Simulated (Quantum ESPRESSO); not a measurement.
# Ti K-edge XANES of TiPt (Pm-3m)

What does one-electron theory with a core hole give for the Ti K edge of TiPt (Pm-3m)?

Main program and level: Quantum ESPRESSO 7.5; X-ray absorption near-edge structure, plane-wave PAW LDA, one-electron final states by a Lanczos continued fraction, without spin-orbit coupling.

### 1. Set-up

The structure is cubic, space group Pm-3m (No. 221). Conventional cell: a = 3.192 Å, b = 3.192 Å, c = 3.192 Å, α = 90.00°, β = 90.00°, γ = 90.00°. Pt has 8 Ti at 2.76 Å nearest. Ti has 8 Pt at 2.76 Å nearest. Farther neighbours are not listed.

Coordinates:

```cif
data_structure
_symmetry_space_group_name_H-M 'P 1'
_symmetry_Int_Tables_number 1
_cell_length_a 3.1920
_cell_length_b 3.1920
_cell_length_c 3.1920
_cell_angle_alpha 90.000
_cell_angle_beta 90.000
_cell_angle_gamma 90.000
_cell_volume 32.52
loop_
_atom_site_label
_atom_site_type_symbol
_atom_site_fract_x
_atom_site_fract_y
_atom_site_fract_z
_atom_site_occupancy
Pt1 Pt 0.00000 0.00000 0.00000 1
Ti2 Ti 0.50000 0.50000 0.50000 1
```

### 2. The field without a hole

A plain self-consistent run shows whether there is a gap, which decides the set-up of the core-hole run.

Input file scf.in:

```
&control
   calculation='scf', prefix='x', pseudo_dir='../pp', outdir='tmp', tprnfor=.true.
/
&system
   ibrav=0, nat=2, ntyp=2, nbnd=11
   ecutwfc=40, ecutrho=470
   occupations='smearing', smearing='mv', degauss=0.015
/
&electrons
   conv_thr=2.0e-08, electron_maxstep=120
   mixing_beta=0.5
/
ATOMIC_SPECIES
Pt 1.0 Pt.lda-n-kjpaw.UPF
Ti3 1.0 Ti.lda-nx-kjpaw.UPF
CELL_PARAMETERS angstrom
  3.19200000 0.00000000 0.00000000
  0.00000000 3.19200000 0.00000000
  0.00000000 0.00000000 3.19200000
ATOMIC_POSITIONS crystal
Pt   0.00000000 0.00000000 0.00000000
Ti3  0.50000000 0.50000000 0.50000000
K_POINTS automatic
8 8 8 0 0 0
```

Input file Pt.lda-n-kjpaw.ld1.in:

```
&input
   title='Pt', zed=78., rel=1, iswitch=3, dft='PZ',
   config='[Xe] 4f14 6s1 6p0 5d9'
/
&inputp
   file_pseudopw='Pt.lda-n-kjpaw.UPF', author='',
   lpaw=.true.,
   pseudotype=3,
   lloc=-1,
   rcloc=2.4,
   which_augfun='PSQ',
   rmatch_augfun_nc=.true.,
   nlcc=.true.,
   new_core_ps=.true.,
   rcore=1.8,
   tm=.true.,
   lgipaw_reconstruction=.true., use_paw_as_gipaw=.true.
/
6
6S  1  0  1.00  0.00  2.00  2.20  0.0
6S  1  0  0.00  4.40  2.00  2.20  0.0
6P  2  1  0.00  0.00  2.30  2.50  0.0
6P  2  1  0.00  6.40  2.30  2.50  0.0
5D  3  2  9.00  0.00  1.00  2.20  0.0
5D  3  2  0.00  0.80  1.00  2.20  0.0
```

Input file Ti.lda-nx-kjpaw.ld1.in:

```
&input
   title='Ti', zed=22., rel=1, iswitch=3, dft='PZ',
   config='[Ar] 4s2 4p0 3d2'
/
&inputp
   file_pseudopw='Ti.lda-nx-kjpaw.UPF', author='',
   lpaw=.true.,
   pseudotype=3,
   lloc=-1,
   rcloc=2.55,
   which_augfun='PSQ',
   rmatch_augfun_nc=.true.,
   nlcc=.true.,
   new_core_ps=.true.,
   rcore=1.3,
   tm=.true.,
   lgipaw_reconstruction=.true., use_paw_as_gipaw=.true.
/
6
4S  1  0  2.00  0.00  2.00  2.75  0.0
4S  1  0  0.00  3.00  2.00  2.75  0.0
4P  2  1  0.00  0.00  2.00  2.75  0.0
4P  2  1  0.00  3.00  2.00  2.75  0.0
3D  3  2  2.00  0.00  1.20  2.30  0.0
3D  3  2  0.00  0.30  1.20  2.30  0.0
```

Launch:

```
$ OMP_NUM_THREADS=1 mpirun --oversubscribe --bind-to none -np 4 pw.x -nk 4 -in scf.in > scf.out
```

The log of the run:

```text
     [... banner and references ...]
using ibrav=0 with symmetry is DISCOURAGED, use correct ibrav instead

     G-vector sticks info
     --------------------

     Using Slab Decomposition

     bravais-lattice index     =            0
     lattice parameter (alat)  =       6.0320  a.u.
     unit-cell volume          =     219.4751 (a.u.)^3
     number of atoms/cell      =            2
     number of atomic types    =            2
     number of electrons       =        14.00
     number of Kohn-Sham states=           11
     kinetic-energy cutoff     =      40.0000  Ry
     charge density cutoff     =     470.0000  Ry
     scf convergence threshold =      2.0E-08
     mixing beta               =       0.5000
     number of iterations used =            8  plain     mixing
     Exchange-correlation= SLA  PZ   NOGX NOGC
                           (   1   1   0   0   0   0   0)

     celldm(1)=   6.032006  celldm(2)=   0.000000  celldm(3)=   0.000000
     celldm(4)=   0.000000  celldm(5)=   0.000000  celldm(6)=   0.000000

     crystal axes: (cart. coord. in units of alat)
               a(1) = (   1.000000   0.000000   0.000000 )
               a(2) = (   0.000000   1.000000   0.000000 )
               a(3) = (   0.000000   0.000000   1.000000 )

     reciprocal axes: (cart. coord. in units 2 pi/alat)
               b(1) = (  1.000000  0.000000  0.000000 )
               b(2) = (  0.000000  1.000000  0.000000 )
               b(3) = (  0.000000  0.000000  1.000000 )

     PseudoPot. #1 for Pt:     Pseudo is Projector augmented-wave + core cor, Zval = 10.0

     PseudoPot. #2 for Ti:     Pseudo is Projector augmented-wave + core cor, Zval =  4.0

     atomic species   valence    mass     pseudopotential
     Pt               10.00     1.00000     Pt( 1.00)
     Ti3               4.00     1.00000     Ti( 1.00)

     48 Sym. Ops., with inversion, found

   Cartesian axes

     site n.     atom                  positions (alat units)
         1        Pt     tau(   1) = (   0.0000000   0.0000000   0.0000000  )
         2        Ti3    tau(   2) = (   0.5000000   0.5000000   0.5000000  )

     number of k points=    35  Marzari-Vanderbilt smearing, width (Ry)=  0.0150
                       cart. coord. in units 2pi/alat
        k(    1) = (   0.0000000   0.0000000   0.0000000), wk =   0.0039062
        k(    2) = (   0.0000000   0.0000000   0.1250000), wk =   0.0234375
        k(    3) = (   0.0000000   0.0000000   0.2500000), wk =   0.0234375
        k(    4) = (   0.0000000   0.0000000   0.3750000), wk =   0.0234375
        k(    5) = (   0.0000000   0.0000000  -0.5000000), wk =   0.0117188
[...]
k(   33) = (   0.3750000   0.3750000  -0.5000000), wk =   0.0468750
        k(   34) = (   0.3750000  -0.5000000  -0.5000000), wk =   0.0234375
        k(   35) = (  -0.5000000  -0.5000000  -0.5000000), wk =   0.0039062

     Dense  grid:    37705 G-vectors     FFT dimensions: (  45,  45,  45)

     Smooth grid:     7497 G-vectors     FFT dimensions: (  25,  25,  25)

     Initial potential from superposition of free atoms

     starting charge      13.9986, renormalised to      14.0000
     Starting wfcs are   18 randomized atomic wfcs
     Checking if some PAW data can be deallocated...

     per-process dynamical memory:    55.0 Mb

     Self-consistent Calculation

     iteration #  1     ecut=    40.00 Ry     beta= 0.50
     Davidson diagonalization with overlap
     ethr =  1.00E-02,  avg # of iterations =  1.9

     total energy              =    -810.74809308 Ry
     estimated scf accuracy    <       0.22514784 Ry

     iteration #  2     ecut=    40.00 Ry     beta= 0.50
     Davidson diagonalization with overlap
     ethr =  1.61E-03,  avg # of iterations =  4.0

     total energy              =    -810.81659508 Ry
     estimated scf accuracy    <       0.69571923 Ry

     iteration #  3     ecut=    40.00 Ry     beta= 0.50
[...]
total energy              =    -810.87648702 Ry
[...]
iteration # 19     ecut=    40.00 Ry     beta= 0.50
     Davidson diagonalization with overlap
     ethr =  4.57E-10,  avg # of iterations =  3.0

     total energy              =    -810.87648692 Ry
     estimated scf accuracy    <       0.00000023 Ry

     iteration # 20     ecut=    40.00 Ry     beta= 0.50
     Davidson diagonalization with overlap
     ethr =  4.57E-10,  avg # of iterations =  2.5

     total energy              =    -810.87648692 Ry
     estimated scf accuracy    <       0.00000004 Ry

     iteration # 21     ecut=    40.00 Ry     beta= 0.50
     Davidson diagonalization with overlap
     ethr =  2.54E-10,  avg # of iterations =  4.3

     End of self-consistent calculation

          k = 0.0000 0.0000 0.0000 (   925 PWs)   bands (ev):

     3.9602   7.0403   7.0403   9.6193   9.6193   9.6193  13.1853  13.1853
    14.7639  14.7639  14.7639

          k = 0.0000 0.0000 0.1250 (   936 PWs)   bands (ev):

     4.2484   7.1555   7.2253   9.5592   9.5592   9.6903  12.9799  13.2505
    14.3347  14.3347  14.6504

          k = 0.0000 0.0000 0.2500 (   932 PWs)   bands (ev):

     5.0412   7.4680   7.7177   9.4193   9.4193   9.8752  12.4525  13.2770
    13.5538  13.5538  14.3639

          k = 0.0000 0.0000 0.3750 (   932 PWs)   bands (ev):

     6.0462   7.8535   8.3605   9.2860   9.2860  10.0846  11.8567  12.6140
    12.9566  12.9566  14.0543

          k = 0.0000 0.0000-0.5000 (   916 PWs)   bands (ev):

     6.5614   8.0482   8.7891   9.2327   9.2327  10.1809  11.5761  11.8447
    12.7412  12.7412  13.9170

          k = 0.0000 0.1250 0.1250 (   945 PWs)   bands (ev):

[...]
k = 0.0000 0.1250-0.5000 (   924 PWs)   bands (ev):

[...]
k = 0.0000 0.2500-0.5000 (   944 PWs)   bands (ev):

[...]
k = 0.0000 0.3750-0.5000 (   936 PWs)   bands (ev):

[...]
k = 0.0000-0.5000-0.5000 (   952 PWs)   bands (ev):

[...]
k = 0.1250 0.1250-0.5000 (   936 PWs)   bands (ev):

[...]
k = 0.1250 0.2500-0.5000 (   940 PWs)   bands (ev):

[...]
k = 0.1250 0.3750-0.5000 (   938 PWs)   bands (ev):

[...]
k = 0.1250-0.5000-0.5000 (   936 PWs)   bands (ev):

[...]
k = 0.2500 0.2500 0.3750 (   939 PWs)   bands (ev):

[...]
k = 0.2500 0.2500-0.5000 (   936 PWs)   bands (ev):

[...]
k = 0.2500 0.3750 0.3750 (   952 PWs)   bands (ev):

[...]
k = 0.2500 0.3750-0.5000 (   950 PWs)   bands (ev):

[...]
k = 0.2500-0.5000-0.5000 (   944 PWs)   bands (ev):

[...]
k = 0.3750 0.3750 0.3750 (   943 PWs)   bands (ev):

[...]
k = 0.3750 0.3750-0.5000 (   950 PWs)   bands (ev):

     7.7033   7.9836   8.0525   9.5271   9.6544  10.9006  11.4228  12.0795
    14.3665  14.6090  17.1393

          k = 0.3750-0.5000-0.5000 (   940 PWs)   bands (ev):

     7.7340   7.9706   7.9706   9.4921  10.8204  10.8204  11.1580  11.6602
    14.5060  14.7155  16.8670

          k =-0.5000-0.5000-0.5000 (   968 PWs)   bands (ev):

     7.8952   7.8952   7.8952  10.6380  10.6380  10.6380  11.1674  11.1674
    14.7243  14.7243  16.3657

     the Fermi energy is    12.5839 ev

!    total energy              =    -810.87648693 Ry
     total all-electron energy =    -38511.144785 Ry
     estimated scf accuracy    <          5.7E-09 Ry
     smearing contrib. (-TS)   =      -0.00101682 Ry
     internal energy E=F+TS    =    -810.87547011 Ry

     The total energy is F=E-TS. E is the sum of the following terms:
     one-electron contribution =      15.04186577 Ry
     hartree contribution      =       8.09621381 Ry
     xc contribution           =     -43.64409228 Ry
     ewald contribution        =     -65.19910606 Ry
     one-center paw contrib.   =    -725.17035135 Ry

     convergence has been achieved in  21 iterations

     Forces acting on atoms (cartesian axes, Ry/au):

     atom    1 type  1   force =     0.00000000    0.00000000    0.00000000
     atom    2 type  2   force =     0.00000000    0.00000000    0.00000000

     Total force =     0.000000     Total SCF correction =     0.000000

     XML data file, charge density, pseudopotentials, collected wavefunctions

=------------------------------------------------------------------------------=
   JOB DONE.
=------------------------------------------------------------------------------=
```

Wall time 6.7 s (4 MPI ranks of Arm Neoverse V1, shared host); peak memory 0.09 GiB; 27 s of CPU time.

Absorbing atoms carry a label of their own (element plus a letter or digit), as the spectrum program needs them as separate species.

The mesh shows no gap, so the system is treated as a metal and the core electron is put at the Fermi level (neutral cell).

### 3. Spectrum without a core hole, Ti atom 2

This cheap baseline ignores the attraction of the hole: it shows the absorber's empty states as they are in the ground state.

The absorber has 8 Pt at 2.76 Å and 6 Ti at 3.19 Å (cube and octahedron, as in bcc, site symmetry m-3m).

Input file xspectra.in:

```
&input_xspectra
   calculation='xanes_dipole', edge='K'
   prefix='x', outdir='tmp', xiabs=2, xe0=12.5839
   xonly_plot=.false., x_save_file='xanes.sav'
   xniter=3000, xcheck_conv=20, xerror=0.005
   xcoordcrys=.false., xepsilon(1)=1, xepsilon(2)=0, xepsilon(3)=0
/
&plot
   xnepoint=413, xemin=-10, xemax=45, terminator=.true., cut_occ_states=.true.
   xgamma=0.4
/
&pseudos
   filecore='../Ti.wfc'
/
&cut_occ
   cut_desmooth=0.1, cut_stepl=0.05, cut_stepu=0.05, cut_ierror=1e-5
/
7 7 7 0 0 0
```

Launch:

```
$ OMP_NUM_THREADS=1 mpirun --oversubscribe --bind-to none -np 4 xspectra.x -nk 4 -in xspectra.in > xspectra.out
```

The log of the run:

```text
     [... banner and references ...]
Reading input_file

     calculation: xanes_dipole

     xepsilon  [cartesian coordinates]:   1.000000   0.000000   0.000000

     xonly_plot: FALSE
        => complete calculation: Lanczos + spectrum plot

     filecore (core-wavefunction file): ../Ti.wfc

     main plot parameters:
        cut_occ_states: TRUE
        gamma_mode:  constant
        -> using xgamma [eV]:  0.40
        xemin [eV]: -10.00
        xemax [eV]:  45.00
        xnepoint:  413
        xe0 [eV]:  12.583900 (energy zero read in input file)

[...]
Results of STEP 1 successfully written in x_save_file
     x_save_file name:
     ->  xanes.sav
     x_save_file version:  2

     ... End STEP 1 ...

     ... Begin STEP 2 ...

     The spectrum is calculated using the following parameters:
        xe0 [eV]:   12.5839
        the occupied states are elimintate from the spectrum
        xemin [eV]: -10.00
        xemax [eV]:  45.00
        xnepoint:  413
        constant broadening parameter [eV]:    0.400
        Core level energy [eV]:  -4966.
         (from electron binding energy of neutral atoms in X-ray data booklet)

     Cross-section successfully written in xanes.dat

     ... End STEP 2 ...

                                END JOB XSpectra
```

Run time: 8.4 s. Hardware: 4 MPI ranks; peak memory 0.08 GiB; 33 s of CPU time.

The Ti K spectrum, Ti atom 2, no core hole (energy from the energy zero of the input (xe0, at the border of filled and empty states); intensity scaled to a mean of 1 over the first 20 eV; the points at xe0, where the cut of filled states can leave a spike, are interpolated):

```
E (eV)  intensity
  -2.0       0.03
  -1.5       0.04
  -1.0       0.06
  -0.5       0.11
   0.0       0.27
   0.5       0.42
   1.0       0.32
   1.5       0.23
   2.0       0.23
   2.5       0.29
   3.0       0.36
   3.5       0.46
   4.0       0.47
   4.5       0.48
   5.0       0.49
   5.5       0.56
   6.0       0.43
   6.5       0.48
   7.0       0.64
   7.5       0.81
   8.0       0.58
   8.5       0.75
   9.0       0.95
   9.5       0.92
  10.0       1.05
  10.5       1.22
  11.0       1.34
  11.5       1.35
  12.0       1.10
  12.5       1.07
  13.0       1.65
  13.5       1.75
  14.0       1.36
  14.5       1.27
  15.0       1.41
  15.5       1.60
  16.0       1.51
  16.5       2.30
  17.0       2.59
  17.5       1.81
  18.0       1.62
  18.5       1.50
  19.0       1.23
  19.5       0.96
  20.0       0.71
  20.5       0.85
  21.0       1.02
  21.5       1.30
  22.0       1.50
  22.5       1.06
  23.0       1.13
  23.5       1.16
  24.0       1.04
  24.5       1.07
  25.0       1.22
  25.5       1.21
  26.0       0.97
  26.5       0.70
  27.0       0.67
  27.5       0.89
  28.0       0.92
  28.5       1.00
  29.0       1.13
  29.5       1.18
  30.0       0.98
  30.5       1.10
  31.0       1.32
  31.5       1.27
  32.0       1.04
```

Main maxima below 30 eV (height): 0.5 eV (0.43), 5.5 eV (0.56), 7.5 eV (0.81), 11.4 eV (1.38), 13.2 eV (1.87), 15.4 eV (1.63), 17.0 eV (2.62), 18.2 eV (1.70) and 21.9 eV (1.59). A K edge sees empty p states. The weak features of the first eV are p character mixed into the empty d bands; the main 4p edge lies above them.

### 4. Another broadening

The final state's lifetime shortens with energy, so measured features broaden above the edge; the saved Lanczos coefficients are redrawn with a width that grows.

Input file xspectra_plot.in:

```
&input_xspectra
   calculation='xanes_dipole', edge='K'
   prefix='x', outdir='tmp', xiabs=2, xe0=12.5839
   xonly_plot=.true., x_save_file='xanes.sav'
   xniter=3000, xcheck_conv=20, xerror=0.005
   xcoordcrys=.false., xepsilon(1)=1, xepsilon(2)=0, xepsilon(3)=0
/
&plot
   xnepoint=413, xemin=-10, xemax=45, terminator=.true., cut_occ_states=.true.
   gamma_mode='variable', gamma_energy(1)=4, gamma_energy(2)=25, gamma_value(1)=0.47, gamma_value(2)=4
/
&pseudos
   filecore='../Ti.wfc'
/
&cut_occ
   cut_desmooth=0.1, cut_stepl=0.05, cut_stepu=0.05, cut_ierror=1e-5
/
7 7 7 0 0 0
```

Launch:

```
$ OMP_NUM_THREADS=1 xspectra.x -in xspectra_plot.in > xspectra_plot.out
```

The log of the run:

```text
     [... banner and references ...]
Reading input_file
     -------------------------------------------------------------------------

     calculation: xanes_dipole

     xonly_plot: TRUE
        => only the spectrum plot

     main plot parameters:
        cut_occ_states: TRUE
        gamma_mode:  variable
        -> first, constant up to point ( 4.00, 0.47) [eV]
        -> then, linear up to point (25.00, 4.00) [eV]
        -> finally, constant up to xemax
        xemin [eV]: -10.00
        xemax [eV]:  45.00
        xnepoint:  413
[...]
xemin [eV]: -10.00
        xemax [eV]:  45.00
        xnepoint:  413
        energy-dependent broadening parameter:
         -> first, constant up to point ( 4.00, 0.47) [eV]
         -> then, linear up to point (25.00, 4.00) [eV]
         -> finally, constant up to xemax
        Core level energy [eV]:  -4966.
         (from electron binding energy of neutral atoms in X-ray data booklet)

     Cross-section successfully written in xanes.dat

     -------------------------------------------------------------------------
                                END JOB XSpectra
     -------------------------------------------------------------------------
[key lines of the parts left out:]
Fermi level [eV]:  12.9469
```

The job ended after 3 s (1 MPI rank; peak memory 0.06 GiB).

With a Lorentzian half width 0.47 eV up to 4 eV, rising linearly to 4 eV at 25 eV, the maxima are 0.5 eV (0.44) and 16.3 eV (1.57).

### 5. Supercell without a hole, the energy reference

The photon energy needs a difference of total energies, so the cell and mesh of the coming hole run are first run without a hole.

Input file scf.in:

```
&control
   calculation='scf', prefix='x', pseudo_dir='../pp', outdir='tmp', tprnfor=.true.
/
&system
   ibrav=0, nat=8, ntyp=2, nbnd=34
   ecutwfc=40, ecutrho=470
   occupations='smearing', smearing='mv', degauss=0.015
/
&electrons
   conv_thr=8.0e-08, electron_maxstep=120
   mixing_beta=0.5
/
ATOMIC_SPECIES
Pt 1.0 Pt.lda-n-kjpaw.UPF
Ti 1.0 Ti.lda-nx-kjpaw.UPF
CELL_PARAMETERS angstrom
  3.19200000 3.19200000 3.19200000
  -3.19200000 3.19200000 -3.19200000
  -3.19200000 3.19200000 3.19200000
ATOMIC_POSITIONS crystal
Pt   0.00000000 0.00000000 0.00000000
Pt   0.50000000 0.50000000 0.00000000
Pt   0.00000000 0.50000000 0.50000000
Pt   0.50000000 0.00000000 0.50000000
Ti   0.50000000 0.00000000 0.00000000
Ti   0.00000000 0.50000000 0.00000000
Ti   0.50000000 0.50000000 0.50000000
Ti   0.00000000 0.00000000 0.50000000
K_POINTS automatic
6 6 6 0 0 0
```

Launch:

```
$ OMP_NUM_THREADS=1 mpirun --oversubscribe --bind-to none -np 4 pw.x -nk 4 -in scf.in > scf.out
```

The log of the run:

```text
     [... banner and references ...]
[banner, memory and clock lines left out]
Found identity + ( -0.5000 -0.5000  0.0000) symmetry
     This is a supercell, fractional translations are disabled
     using ibrav=0 with symmetry is DISCOURAGED, use correct ibrav instead

     G-vector sticks info

     bravais-lattice index     =            0
     lattice parameter (alat)  =      10.4477  a.u.
     unit-cell volume          =     877.9004 (a.u.)^3
[...]
atom    1 type  1   force =     0.00000000    0.00000000    0.00000000
     atom    2 type  1   force =     0.00000000    0.00000000    0.00000000
     atom    3 type  1   force =    -0.00000000    0.00000000    0.00000000
[...]
atom    7 type  2   force =     0.00000000    0.00000000   -0.00000000
     atom    8 type  2   force =    -0.00000000   -0.00000000    0.00000000

     Total force =     0.000000     Total SCF correction =     0.000000

     XML data file, charge density, pseudopotentials, collected wavefunctions
[key lines of the parts left out:]
!    total energy              =   -3243.51112474 Ry
the Fermi energy is    12.5771 ev
convergence has been achieved in  24 iterations
```

Wall time 55 s (4 MPI ranks); peak memory 0.24 GiB; 3.6 min of CPU time.

Reference energy: -2095883.342 eV with the cores included.

(Part 1 of 4 ends here.)

[Banner, clock and machine lines of the logs are left out without a mark of their own.]

[Logs are printed without paths, hosts, clocks, repeated set-up lines and the standing remarks that a program may print on its own settings, such as how far it seeks lower states.]

[Hosts, paths, dates, database ids (printed as entryN), source tags and the programs' standing remarks are cut or masked in the printed files.]

[Lists of maxima count a maximum above −3 eV only where it reaches 4 % of the highest in the window and stands out from its surroundings by 2 % of it (1.5 % where it reaches 55 %); shoulders and weaker maxima are passed over, and of the rest the first, up to two pre-edge ones and the few strongest are named.]
